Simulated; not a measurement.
**MgO (Periclase, Fm-3m): from the cell to its phonons**

Aim: the vibrations of MgO (Periclase, Fm-3m), their spectra, and whether the structure is stable.

Calculated with an electronic-structure code; DFT PBEsol, scalar-relativistic, plane waves, PAW.

Experimental background.

“Band gap bowing in NixMg1−xO” (2016, pmc:4977526) quotes from earlier work for MgO, rock-salt (unstrained reference value): lattice constant a (cubic lattice constant, quoted from earlier experiment) 4.212 Å [literature experimental value used as input for Vegard's law in the calculations; sample …].

For MgO, rocksalt (bulk crystal), “Electronic structure of alkaline earth and post-transition metal oxides” (2009, arxiv:0908.1581) quotes earlier work: band gap (literature experimental gap) 7.83 eV [Literature value based on experiment; other listed experimental values range from 7.7 to …].

For MgO, rocksalt (wedged single crystal slab, 295 K), “Infrared Optical Properties of Ferropericlase (Mg1-xFexO): Experiment and Theory” (2007, arxiv:0704.2267) gives, by infrared reflectance, oscillator fit: ε∞ (high-frequency dielectric constant) 2.95 ± 0.1; infrared mode (TO phonon at Gamma (T1u)) 396.5 cm⁻¹.

The database entry behind the starting cell differs from later determinations by our own check (about 0.1 % long), so it need not match the best structure at ambient conditions.

## (1) Set-up

Symmetry: Fm-3m, No. 225, cubic system. The conventional cell has a = 4.217 Å, b = 4.217 Å, c = 4.217 Å, α = 90.00°, β = 90.00°, γ = 90.00°. Mg has 6 O at 2.11 Å nearest. Nearest to O lie 6 Mg at 2.11 Å. Farther neighbours and most contacts between anions are not listed.

## (2) Relaxation

The cell and atoms are relaxed, since residual forces and stress would shift the frequencies.

File input.yaml:

```yaml
crystal:
  lattice:
    - [0.0, 2.1085, 2.1085]
    - [2.1085, 0.0, 2.1085]
    - [2.1085, 2.1085, 0.0]
  atoms:
    - { symbol: Mg, position: [0.0, 0.0, 0.0] }
    - { symbol: O, position: [0.5, 0.5, 0.5] }
kpoints:
  mp_grid: { grid: [8, 8, 8] }
hamiltonian:
  xc: pbesol
scf:
  occupations: { method: gaussian, width: 0.02 }
output:
  forces: true
  stress: true
  eigenvalues: true
relax:
  adjacent_minimum: "off"
  f_tol: 0.005
  max_steps: 80
  cell: { stress_tol: 0.05 }
```

Run with:

```
$ dft run input.yaml --threads 4 --pin off --max-ram 7168MiB --backend cpu --events-out ev --progress --plain --runs-dir out
```

Numbers of over 12 decimals in the logs are rounded to 6 here.

What it wrote:

```text
Engine: dft, x86_64-unknown-linux-gnu
Pseudopotentials: kind: paw
Pseudopotential: Mg, paw, valence charge 10, recommended cutoff 420 eV (normal), Mg.paw
Pseudopotential: O, paw, valence charge 6, recommended cutoff 420 eV (normal), O.paw
Functional definition: PBEsol
  exchange = pbesol_x
  correlation = pbesol_c
Crystal: 2 atoms, lattice volume = 18.748 Å³
Basis set: ecut = 420 eV, 339 PW (Γ), exchange–correlation on 40×40×40 points (8 copies of the dense FFT grid, shifted against one another)
Bands: 12, of which v1, the nominal top of the filled ones, is band 8 counted from 1 (7 counted from 0)
Symmetry: 48 space group operations
Space group: Fm-3m (ITA 225), of the structure as read, at distance tolerance 2.7e-5 Å
k-points: 29 of 512
Non-local potential: Mg, projectors of the file, l = 0: 3, l = 1: 2, l = 2: 1
Non-local potential: O, projectors of the file, l = 0: 2, l = 1: 2, l = 2: 1
PAW form: soft (Blöchl's): semilocal exchange-correlation on the pseudo side does not see the compensation charge
PAW frozen core: Mg, regenerated for the run's functional, and the local potential with it (the file was generated under x = pbe(κ = 0.804, μ = 0.219515), c = pbe(β = 0.066725))
PAW frozen core: O, regenerated for the run's functional, and the local potential with it (the file was generated under x = pbe(κ = 0.804, μ = 0.219515), c = pbe(β = 0.066725))
PAW one-centre angular grid: Mg, 110 points (default); XC on 64 Gauss nodes
PAW one-centre angular grid: O, 110 points (default); XC on 64 Gauss nodes
Initial density: superposition of atomic densities (neutral atoms: chi_scale 0, normalization atom), corrected by the library's trained network
Initial wavefunctions: pseudopotential atomic-orbital guess
Functional: x = pbesol(κ = 0.804, μ = 0.123457), c = pbesol(β = 0.046)
SCF iter   1: F=—  HF=-2475.880196 eV  |F-HF|=—  |Δ(HF+E_count)|=         —  Δρ=1.44e-2  dr2=3.11e-2  ethr=1.77e-3  ⟨swp⟩=6.0  Hψ=2041  notcnv=0
preconditioner: auto → none  [insulator: Δε(μ)=4.475 eV  Ē_g=18.253 eV  σ=0.020 eV  W_gap=1.00  n_scr=8 (ndim 8)  ℏωp=24.3 eV  f_vac=0.000  D(μ)=0.00/eV (n_scr^D=0)  ε∞_Penn≈2.8]
SCF iter   2: F=—  HF=-2475.872058 eV  |F-HF|=—  |Δ(HF+E_count)|=   8.14e-3  Δρ=4.11e-3  dr2=3.09e-3  ethr=1.94e-4  ⟨swp⟩=2.0  Hψ=684  notcnv=0
SCF iter   3: F=—  HF=-2475.871308 eV  |F-HF|=—  |Δ(HF+E_count)|=   7.50e-4  Δρ=6.65e-4  dr2=4.46e-5  ethr=1.93e-5  ⟨swp⟩=2.0  Hψ=547  notcnv=0
SCF iter   4: F=—  HF=-2475.871287 eV  |F-HF|=—  |Δ(HF+E_count)|=   2.16e-5  Δρ=1.31e-4  dr2=1.22e-6  ethr=2.79e-7  ⟨swp⟩=2.7  Hψ=545  notcnv=0
SCF iter   5: F=—  HF=-2475.871286 eV  |F-HF|=—  |Δ(HF+E_count)|=   1.17e-6  Δρ=4.30e-5  dr2=1.35e-7  ethr=7.62e-9  ⟨swp⟩=2.1  Hψ=491  notcnv=0
SCF iter   6: F=-2475.871286 eV  HF=-2475.871286 eV  |F-HF|=5.32e-10  |Δ(HF+E_count)|=   8.13e-8  Δρ=4.15e-6  dr2=1.69e-9  ethr=6.25e-10  ⟨swp⟩=5.0  Hψ=1591  notcnv=0
SCF 1 converged in 6 iterations: F = -2475.871286 eV  dr2 = 1.69e-9
  greatest PAW one-centre occupation: 1.000 electrons in one spin orbital (limit 2), on the Mg atom at site 0 (counted from 0), in its partial waves of l = 0
relax step   1: F+E_penalty+E_count = -2475.87128564 eV  Δ(F+E_penalty+E_count) = +0.000e0 eV  max|allowed force component| = 8.135e-30 eV/Å  Δτ_max = 0.0000 Å  P = -0.326 GPa  Ω = 18.748 Å³  (6 SCF iters, dr2 threshold 1.00e-7 eV, accepted)
Crystal: 2 atoms, lattice volume = 18.732 Å³
Initial density: handed on by an earlier stage of this run
Initial wavefunctions: those handed on with the density
iter 1 solved again at ethr=7.27e-9 eV; its pass at ethr=3.10e-3 eV (dr2=1.16e-6 eV) is discarded
SCF iter   1: F=—  HF=-2475.871393 eV  |F-HF|=—  |Δ(HF+E_count)|=         —  Δρ=8.80e-5  dr2=1.12e-6  ethr=7.27e-9  ⟨swp⟩=2.2  Hψ=2380  notcnv=0
preconditioner: auto → none  [insulator: Δε(μ)=4.609 eV  Ē_g=18.372 eV  σ=0.020 eV  W_gap=1.00  n_scr=8 (ndim 8)  ℏωp=24.3 eV  f_vac=0.000  D(μ)=0.00/eV (n_scr^D=0)  ε∞_Penn≈2.7]
iter 2 did not close the SCF: its close was put off for the readings that it lacked (scf_convergence_deferred on its scf_iter line)
SCF iter   2: F=-2475.871379 eV  HF=-2475.871379 eV  |F-HF|=5.52e-8  |Δ(HF+E_count)|=   1.43e-5  Δρ=2.97e-5  dr2=1.34e-7  ethr=7.00e-9  ⟨swp⟩=2.9  Hψ=553  notcnv=0
iter 3 did not close the SCF: its close was put off for the readings that it lacked (scf_convergence_deferred on its scf_iter line)
SCF iter   3: F=-2475.871379 eV  HF=-2475.871379 eV  |F-HF|=1.08e-9  |Δ(HF+E_count)|=   5.80e-9  Δρ=5.29e-6  dr2=2.85e-9  ethr=8.40e-10  ⟨swp⟩=2.0  Hψ=436  notcnv=0
iter 4 did not close the SCF: its close was put off for the readings that it lacked (scf_convergence_deferred on its scf_iter line)
SCF iter   4: F=-2475.871379 eV  HF=-2475.871379 eV  |F-HF|=2.64e-11  |Δ(HF+E_count)|=   1.25e-9  Δρ=5.45e-7  dr2=5.84e-11  ethr=1.78e-11  ⟨swp⟩=2.1  Hψ=438  notcnv=0
iter 5 did not close the SCF: its close was put off for the readings that it lacked (scf_convergence_deferred on its scf_iter line)
SCF iter   5: F=-2475.871379 eV  HF=-2475.871379 eV  |F-HF|=0.00e0  |Δ(HF+E_count)|=    0.00e0  Δρ=1.22e-7  dr2=1.14e-12  ethr=1.00e-12  ⟨swp⟩=1.5  Hψ=384  notcnv=0
SCF iter   6: F=-2475.871379 eV  HF=-2475.871379 eV  |F-HF|=0.00e0  |Δ(HF+E_count)|=  4.55e-13  Δρ=7.61e-9  dr2=4.41e-15  ethr=1.00e-12  ⟨swp⟩=1.0  Hψ=812  notcnv=0
SCF 2 converged in 6 iterations: F = -2475.871379 eV  dr2 = 4.41e-15
relax step   2: F+E_penalty+E_count = -2475.87137881 eV  Δ(F+E_penalty+E_count) = -9.316e-5 eV  max|allowed force component| = 5.358e-30 eV/Å  Δτ_max = 0.0000 Å  P = -0.183 GPa  Ω = 18.732 Å³  energy of the carried Pulay correction = +6.723e-5 eV  (6 SCF iters, dr2 threshold 2.00e-7 eV, accepted)
Crystal: 2 atoms, lattice volume = 18.711 Å³
iter 1 solved again at ethr=1.11e-8 eV; its pass at ethr=3.10e-3 eV (dr2=1.78e-6 eV) is discarded
SCF iter   1: F=—  HF=-2475.871491 eV  |F-HF|=—  |Δ(HF+E_count)|=         —  Δρ=1.09e-4  dr2=1.72e-6  ethr=1.11e-8  ⟨swp⟩=2.2  Hψ=2382  notcnv=0
preconditioner: auto → none  [insulator: Δε(μ)=4.620 eV  Ē_g=18.385 eV  σ=0.020 eV  W_gap=1.00  n_scr=8 (ndim 8)  ℏωp=24.3 eV  f_vac=0.000  D(μ)=0.00/eV (n_scr^D=0)  ε∞_Penn≈2.7]
SCF iter   2: F=—  HF=-2475.871477 eV  |F-HF|=—  |Δ(HF+E_count)|=   1.43e-5  Δρ=3.73e-5  dr2=2.09e-7  ethr=1.07e-8  ⟨swp⟩=2.7  Hψ=533  notcnv=0
iter 3 did not close the SCF: its close was put off for the readings that it lacked (scf_convergence_deferred on its scf_iter line)
SCF iter   3: F=-2475.871477 eV  HF=-2475.871477 eV  |F-HF|=1.86e-9  |Δ(HF+E_count)|=   4.14e-9  Δρ=6.72e-6  dr2=4.61e-9  ethr=1.31e-9  ⟨swp⟩=2.0  Hψ=443  notcnv=0
iter 4 did not close the SCF: its close was put off for the readings that it lacked (scf_convergence_deferred on its scf_iter line)
SCF iter   4: F=-2475.871477 eV  HF=-2475.871477 eV  |F-HF|=3.68e-11  |Δ(HF+E_count)|=   2.34e-9  Δρ=6.49e-7  dr2=8.33e-11  ethr=2.88e-11  ⟨swp⟩=2.3  Hψ=475  notcnv=0
iter 5 did not close the SCF: its close was put off for the readings that it lacked (scf_convergence_deferred on its scf_iter line)
SCF iter   5: F=-2475.871477 eV  HF=-2475.871477 eV  |F-HF|=4.55e-13  |Δ(HF+E_count)|=  2.27e-12  Δρ=1.53e-7  dr2=1.74e-12  ethr=1.00e-12  ⟨swp⟩=2.1  Hψ=449  notcnv=0
SCF iter   6: F=-2475.871477 eV  HF=-2475.871477 eV  |F-HF|=4.55e-13  |Δ(HF+E_count)|=  9.09e-13  Δρ=7.90e-9  dr2=4.84e-15  ethr=1.00e-12  ⟨swp⟩=1.0  Hψ=812  notcnv=0
SCF 3 converged in 6 iterations: F = -2475.871477 eV  dr2 = 4.84e-15
relax step   3: F+E_penalty+E_count = -2475.87147657 eV  Δ(F+E_penalty+E_count) = -9.776e-5 eV  max|allowed force component| = 3.796e-30 eV/Å  Δτ_max = 0.0000 Å  P = +0.000 GPa  Ω = 18.711 Å³  energy of the carried Pulay correction = +1.531e-4 eV  (6 SCF iters, dr2 threshold 8.39e-8 eV, accepted)
Initial wavefunctions: pseudopotential atomic-orbital guess (no wavefunctions were taken with the density)
iter 1 solved again at ethr=6.65e-8 eV; its pass at ethr=3.10e-3 eV (dr2=1.06e-5 eV) is discarded
SCF iter   1: F=—  HF=-2475.871294 eV  |F-HF|=—  |Δ(HF+E_count)|=         —  Δρ=2.42e-5  dr2=1.72e-8  ethr=6.65e-8  ⟨swp⟩=3.1  Hψ=2978  notcnv=0
preconditioner: auto → none  [insulator: Δε(μ)=4.619 eV  Ē_g=18.384 eV  σ=0.020 eV  W_gap=1.00  n_scr=8 (ndim 8)  ℏωp=24.3 eV  f_vac=0.000  D(μ)=0.00/eV (n_scr^D=0)  ε∞_Penn≈2.7]
SCF iter   2: F=—  HF=-2475.871278 eV  |F-HF|=—  |Δ(HF+E_count)|=   1.59e-5  Δρ=1.07e-5  dr2=2.58e-9  ethr=1.07e-10  ⟨swp⟩=2.0  Hψ=581  notcnv=0
SCF iter   3: F=—  HF=-2475.871278 eV  |F-HF|=—  |Δ(HF+E_count)|=   4.82e-9  Δρ=2.30e-6  dr2=1.19e-10  ethr=1.62e-11  ⟨swp⟩=2.0  Hψ=460  notcnv=0
iter 4 did not close the SCF: its close was put off for the readings that it lacked (scf_convergence_deferred on its scf_iter line)
SCF iter   4: F=-2475.871278 eV  HF=-2475.871278 eV  |F-HF|=4.09e-12  |Δ(HF+E_count)|=  2.81e-10  Δρ=2.06e-7  dr2=1.56e-12  ethr=1.00e-12  ⟨swp⟩=2.2  Hψ=534  notcnv=0
iter 5 did not close the SCF: its close was put off for the readings that it lacked (scf_convergence_deferred on its scf_iter line)
SCF iter   5: F=-2475.871278 eV  HF=-2475.871278 eV  |F-HF|=4.55e-13  |Δ(HF+E_count)|=  3.18e-12  Δρ=5.26e-8  dr2=1.58e-13  ethr=1.00e-12  ⟨swp⟩=1.0  Hψ=348  notcnv=0
iter 6 did not close the SCF: its close was put off for the readings that it lacked (scf_convergence_deferred on its scf_iter line)
SCF iter   6: F=-2475.871278 eV  HF=-2475.871278 eV  |F-HF|=4.55e-13  |Δ(HF+E_count)|=  4.55e-13  Δρ=2.54e-9  dr2=3.41e-16  ethr=1.00e-12  ⟨swp⟩=1.0  Hψ=348  notcnv=0
iter 7 did not close the SCF: its close was put off for the readings that it lacked (scf_convergence_deferred on its scf_iter line)
SCF iter   7: F=-2475.871278 eV  HF=-2475.871278 eV  |F-HF|=9.09e-13  |Δ(HF+E_count)|=  4.55e-13  Δρ=6.04e-10  dr2=2.59e-17  ethr=1.00e-12  ⟨swp⟩=1.0  Hψ=348  notcnv=0
SCF iter   8: F=-2475.871278 eV  HF=-2475.871278 eV  |F-HF|=0.00e0  |Δ(HF+E_count)|=  4.55e-13  Δρ=8.74e-11  dr2=9.05e-19  ethr=1.00e-12  ⟨swp⟩=2.0  Hψ=972  notcnv=0
SCF 4 converged in 8 iterations: F = -2475.871278 eV  dr2 = 9.05e-19
relax step   4: F+E_penalty+E_count = -2475.87127792 eV  Δ(F+E_penalty+E_count) = +1.987e-4 eV  max|allowed force component| = 7.001e-30 eV/Å  Δτ_max = 0.0000 Å  P = -0.016 GPa  Ω = 18.711 Å³  stress off target by 1.57e-2 GPa  SCF on the basis re-selected at this cell (its energy is not comparable with the rows above)  (8 SCF iters)
basis re-selected at this cell: Δ(F+E_penalty+E_count) = +1.987e-4 eV, ΔP = -0.016 GPa vs the last step (what re-selecting the basis moved, of the pressure what is left beyond the Pulay correction that the steps carried, after the strain that the cell walked since its last selection, with what the two solves' SCF thresholds leave and, on support functions, any second-order correction that the steps lacked; it is no m [...]
SCF converged after 8 iterations
Free energy (F): -2475.871278 eV
Harris-Foulkes:  -2475.871278 eV  (|F-HF|=0.00e0)
Internal energy: -2475.871278 eV  (E = F + TS)
E sigma→0 (E₀):  -2475.871278 eV
Fermi energy:    10.304225 eV
--- Per-component energies (eV) ---
  E_band       = -292.433378
  E_kinetic    = 254.942228
  E_local      = -1601.941832  (includes V_loc(G=0)·N_el)
  E_nonlocal   = 143.743486
  E_hartree    = 552.985593
  E_xc         = -103.900052
  E_vxc        = -133.876491  (∫ρ·V_xc dr)
  E_paw        = -433.089392  (= ΣΔE_a)
  E_vpaw       = -61.274471  (= ΣTr[D̂ρ^β])
  E_aug_tail   = 0.002515  (compensation charges beyond the density's cutoff)
  E_ewald      = -1288.707975
  E_core_change = 0.094150  (= ΣΔE_core)
  E_smearing   = -0.000000  (= −TS)
  E_closure    = 0.000000  (closes the sum)
  Σ components = -2475.871278   (vs F -2475.871278, Δ=0.00e0)
--- Forces (eV/Å), atoms counted from 1 ---
  atom   1  Mg    -0.00000000    -0.00000000    -0.00000000
  atom   2  O      0.00000000     0.00000000     0.00000000
  max |Σ_I F_I| component: 1.33e-29 eV/Å
--- Stress (GPa, compression-positive) ---
       -0.015655      -0.000000      -0.000000
       -0.000000      -0.015655      -0.000000
       -0.000000      -0.000000      -0.015655
  P = ⅓ Tr σ = -0.0157 GPa (-0.157 kbar)
--- Band table (eV; the first three rows and the last of 29) ---
  k-point 0: bands = [... 4 lower, -9.1921, 7.9946, 7.9946, 7.9946, 12.6138, 23.6607, 23.6607, 23.6607]
  k-point 1: bands = [... 4 lower, -9.0208, 7.0258, 7.8906, 7.8906, 13.5343, 21.9496, 24.0166, 24.0166]
  k-point 2: bands = [... 4 lower, -8.5763, 5.3065, 7.6521, 7.6521, 14.9704, 20.4082, 24.5088, 24.5088]
  k-point 28: bands = [... 4 lower, -7.5577, 5.0176, 5.0176, 6.2069, 19.4919, 19.4919, 20.0516, 23.3757]
--- Relaxed structure (3 steps of the walk, 3 accepted, 1 SCFs on fresh bases) ---
  F+E_penalty+E_count = -2475.87127792 eV   max|allowed force component| = 7.001e-30 eV/Å   (the final SCF, on the basis selected at the relaxed cell)
  cell:  # Å, volume = 18.7107 Å³
    - [0, 2.107107, 2.107107]
    - [2.107107, 0, 2.107107]
    - [2.107107, 2.107107, 0]
  atoms:
    - { symbol: Mg, position: [0, 0, 0] }
    - { symbol: O, position: [0.5, 0.5, 0.5] }
```

Run time: 1.4 s. Hardware: 4 threads of Intel Xeon Platinum 8259CL at 2.50GHz (Skylake/Cascade Lake), shared host; peak memory 0.34 GiB.

Little changed from the start: no atom moved by 0.005 Å and no cell edge by 0.1 %.

This step gave:

- pressure: -0.01566 GPa
- gap on the k-mesh: 4.619 eV
- volume per atom: 9.355 Å³
- direct gap on mesh: 4.619 eV

In this step the volume went from 9.37 to 9.36 Å³/atom.

## (3) Tight relaxation

Phonons need a cell at rest on their own settings, so the relaxation is repeated with tight tolerances on forces and stress on the k mesh and occupations of the first response run.

input.yaml, the sections that differ from step 2:

```yaml
crystal:
  lattice:
    - [0.0, 2.1071074871, 2.1071074871]
    - [2.1071074871, 0.0, 2.1071074871]
    - [2.1071074871, 2.1071074871, 0.0]
  atoms:
    - { symbol: Mg, position: [0.0, 0.0, 0.0] }
    - { symbol: O, position: [0.5, 0.5, 0.5] }
scf:
  occupations: { method: fixed }
relax:
  adjacent_minimum: "off"
  f_tol: 0.001
  max_steps: 60
  cell: { stress_tol: 0.01 }
# kpoints, hamiltonian, output: as in step 2
```

What it wrote:

```text
[...]
Crystal: 2 atoms, lattice volume = 18.711 Å³
Basis set: ecut = 420 eV, 339 PW (Γ), exchange–correlation on 40×40×40 points (8 copies of the dense FFT grid, shifted against one another)
Bands: 12, of which v1, the nominal top of the filled ones, is band 8 counted from 1 (7 counted from 0)
Symmetry: 48 space group operations
[...]
k-points: 29 of 512
[...]
k-point 28: bands = [... 4 lower, -7.5573, 5.0179, 5.0179, 6.2073, 19.4927, 19.4927, 20.0526, 23.3768]
--- Relaxed structure (2 steps of the walk, 2 accepted, 1 SCFs on fresh bases) ---
[...]
cell:  # Å, volume = 18.7099 Å³
    - [0, 2.107078, 2.107078]
    - [2.107078, 0, 2.107078]
    - [2.107078, 2.107078, 0]
  atoms:
    - { symbol: Mg, position: [0, 0, 0] }
    - { symbol: O, position: [0.5, 0.5, 0.5] }
[key lines of the parts left out:]
SCF converged after 6 iterations
Free energy (F): -2475.871281 eV
Fermi energy:    7.995109 eV
P = ⅓ Tr σ = -0.0091 GPa (-0.091 kbar)
```

Wall time 0.96 s (4 threads); peak memory 0.33 GiB.

Little changed from the start: no atom moved by 0.005 Å and no cell edge by 0.1 %.

This step gave:

- pressure: -0.009081 GPa
- gap on the k-mesh: 4.620 eV
- direct gap on mesh: 4.620 eV

The forces vanish by symmetry and the pressure is -0.009 GPa, within the tolerances set. The cell now holds 9.35 Å³/atom.

(Part 1 of 3 ends here.)

[Logs are printed without paths, hosts, clocks, repeated set-up lines and the standing remarks that a program may print on its own settings, such as how far it seeks lower states.]

[Hosts, paths, dates, database ids (printed as entryN), source tags and the programs' standing remarks are cut or masked in the printed files.]
